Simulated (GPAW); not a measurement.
Consider BN (P6_3/mmc).

```xyz
4
Lattice="2.4982 0.0000 0.0000 -1.2491 2.1635 0.0000 0.0000 0.0000 6.6357" Properties=species:S:1:pos:R:3 pbc="T T T"
N     1.2491    0.7212    1.6589
N     0.0000    1.4424    4.9768
B     1.2491    0.7212    4.9768
B     0.0000    1.4424    1.6589
```

Absorber: atom 3, with 3 N at 1.44 Å (trigonal planar, site symmetry -6m2). Method: GPAW, LDA, full core hole (charged cell), 16-atom cell with 5.0 Å between holes, 5×5×4 k points, dipole transitions, Gaussian full width 0.9 eV up to 4 eV, rising linearly to 3.5 eV at 25 eV.

The database entry behind the starting cell differs from later determinations by our own check (about 0.3 % short, minor phase), so it need not match the best structure at ambient conditions.

What does the B K edge look like?

Main maxima up to 24 eV above the zero (height): 0.8 eV (3.42), 6.8 eV (2.12), 8.9 eV (1.94), 15.9 eV (0.91) and 22.6 eV (1.02). A K edge sees empty p states; at this planar three-fold site the curve for the electric vector normal to the plane peaks at 0.8 eV, where it is mainly π* that absorbs: that direction carries over 70 % of the weight there. The total-energy difference plus the lowest empty eigenvalue puts the zero at 192.18 eV. One term is added: -5.56 eV, since the hole is spin-paired here and a spin-polarised one costs that much less in the free atom (computed apart). The photon energy is then 186.62 eV. The functional and the charged cell's background leave an error in such absolute values: in the free atom LDA prices this hole 2.2 eV below PBE (computed apart), and PBE is itself good to a few eV.

The B K spectrum (energy from the lowest empty level; intensity scaled to a mean of 1 over the first 20 eV; polarised curves are means over the symmetry-equivalent atoms):

| E (eV) | isotropic | ε ⊥ c | ε ∥ c |
| --- | --- | --- | --- |
| -2.0 | 0.00 | 0.00 | 0.00 |
| -1.5 | 0.00 | 0.00 | 0.00 |
| -1.0 | 0.01 | 0.00 | 0.02 |
| -0.5 | 0.11 | 0.00 | 0.34 |
| 0.0 | 0.89 | 0.00 | 2.66 |
| 0.5 | 2.79 | 0.00 | 8.36 |
| 1.0 | 3.12 | 0.00 | 9.35 |
| 1.5 | 0.99 | 0.00 | 2.98 |
| 2.0 | 0.07 | 0.00 | 0.22 |
| 2.5 | 0.01 | 0.00 | 0.03 |
| 3.0 | 0.10 | 0.00 | 0.29 |
| 3.5 | 0.24 | 0.00 | 0.72 |
| 4.0 | 0.29 | 0.02 | 0.82 |
| 4.5 | 0.23 | 0.11 | 0.48 |
| 5.0 | 0.44 | 0.47 | 0.39 |
| 5.5 | 1.02 | 1.34 | 0.37 |
| 6.0 | 1.65 | 2.34 | 0.27 |
| 6.5 | 2.03 | 2.92 | 0.24 |
| 7.0 | 2.08 | 2.96 | 0.32 |
| 7.5 | 1.70 | 2.34 | 0.41 |
| 8.0 | 1.49 | 1.95 | 0.56 |
| 8.5 | 1.77 | 2.24 | 0.81 |
| 9.0 | 1.93 | 2.40 | 0.99 |
| 9.5 | 1.64 | 1.97 | 1.00 |
| 10.0 | 1.22 | 1.40 | 0.86 |
| 10.5 | 0.99 | 1.14 | 0.68 |
| 11.0 | 0.91 | 1.09 | 0.56 |
| 11.5 | 0.86 | 1.03 | 0.54 |
| 12.0 | 0.82 | 0.95 | 0.57 |
| 12.5 | 0.82 | 0.94 | 0.59 |
| 13.0 | 0.84 | 0.97 | 0.58 |
| 13.5 | 0.83 | 0.97 | 0.56 |
| 14.0 | 0.81 | 0.94 | 0.53 |
| 14.5 | 0.80 | 0.95 | 0.50 |
| 15.0 | 0.84 | 1.03 | 0.47 |
| 15.5 | 0.89 | 1.12 | 0.44 |
| 16.0 | 0.91 | 1.15 | 0.42 |
| 16.5 | 0.86 | 1.09 | 0.41 |
| 17.0 | 0.76 | 0.94 | 0.41 |
| 17.5 | 0.63 | 0.75 | 0.39 |
| 18.0 | 0.51 | 0.58 | 0.37 |
| 18.5 | 0.43 | 0.46 | 0.37 |
| 19.0 | 0.40 | 0.41 | 0.38 |
| 19.5 | 0.43 | 0.44 | 0.39 |
| 20.0 | 0.50 | 0.55 | 0.41 |
| 20.5 | 0.62 | 0.72 | 0.42 |
| 21.0 | 0.75 | 0.92 | 0.41 |
| 21.5 | 0.88 | 1.12 | 0.39 |
| 22.0 | 0.97 | 1.27 | 0.38 |
| 22.5 | 1.02 | 1.34 | 0.38 |
| 23.0 | 1.01 | 1.32 | 0.38 |
| 23.5 | 0.94 | 1.21 | 0.40 |
| 24.0 | 0.84 | 1.04 | 0.43 |
| 24.5 | 0.72 | 0.85 | 0.45 |
| 25.0 | 0.60 | 0.67 | 0.46 |
| 25.5 | 0.50 | 0.52 | 0.46 |
| 26.0 | 0.42 | 0.41 | 0.45 |
| 26.5 | 0.37 | 0.33 | 0.44 |
| 27.0 | 0.33 | 0.27 | 0.44 |
| 27.5 | 0.30 | 0.23 | 0.45 |
| 28.0 | 0.28 | 0.19 | 0.47 |
| 28.5 | 0.27 | 0.16 | 0.51 |
| 29.0 | 0.27 | 0.13 | 0.55 |
| 29.5 | 0.27 | 0.11 | 0.60 |

The holes are only 5.0 Å apart, so the shape is probably not converged with cell size; no larger cell was run here. The mesh is coarse (0.29 Å⁻¹ between points), so small maxima may be mesh ripples. Lifetime broadening is put in by hand, and intensities beyond about 20 eV depend on it and on the partial waves. The structure is a published determination, not relaxed.

Measured cost of the runs behind these results (GPAW, LDA, BN, cutoff 500 eV), all on 2 MPI ranks of AMD EPYC 9R45 (Zen 5), shared host:

| run | atoms | k-mesh | spectrum's k-mesh | empty bands | core hole | wall time |
| --- | --- | --- | --- | --- | --- | --- |
| SCF | 4 | 11×11×4 | – | – | – | 7.8 s |
| core-level spectrum | 16 | 4×4×3 | 5×5×4 | 88 | FCH | 96 s |

[Banner, clock and machine lines of the logs are left out without a mark of their own.]

[Logs are printed without paths, hosts, clocks, repeated set-up lines and the standing remarks that a program may print on its own settings, such as how far it seeks lower states.]

[Hosts, paths, dates, database ids (printed as entryN), source tags and the programs' standing remarks are cut or masked in the printed files.]

[Lists of maxima count a maximum above −3 eV only where it reaches 4 % of the highest in the window and stands out from its surroundings by 2 % of it (1.5 % where it reaches 55 %); shoulders and weaker maxima are passed over, and of the rest the first, up to two pre-edge ones and the few strongest are named.]
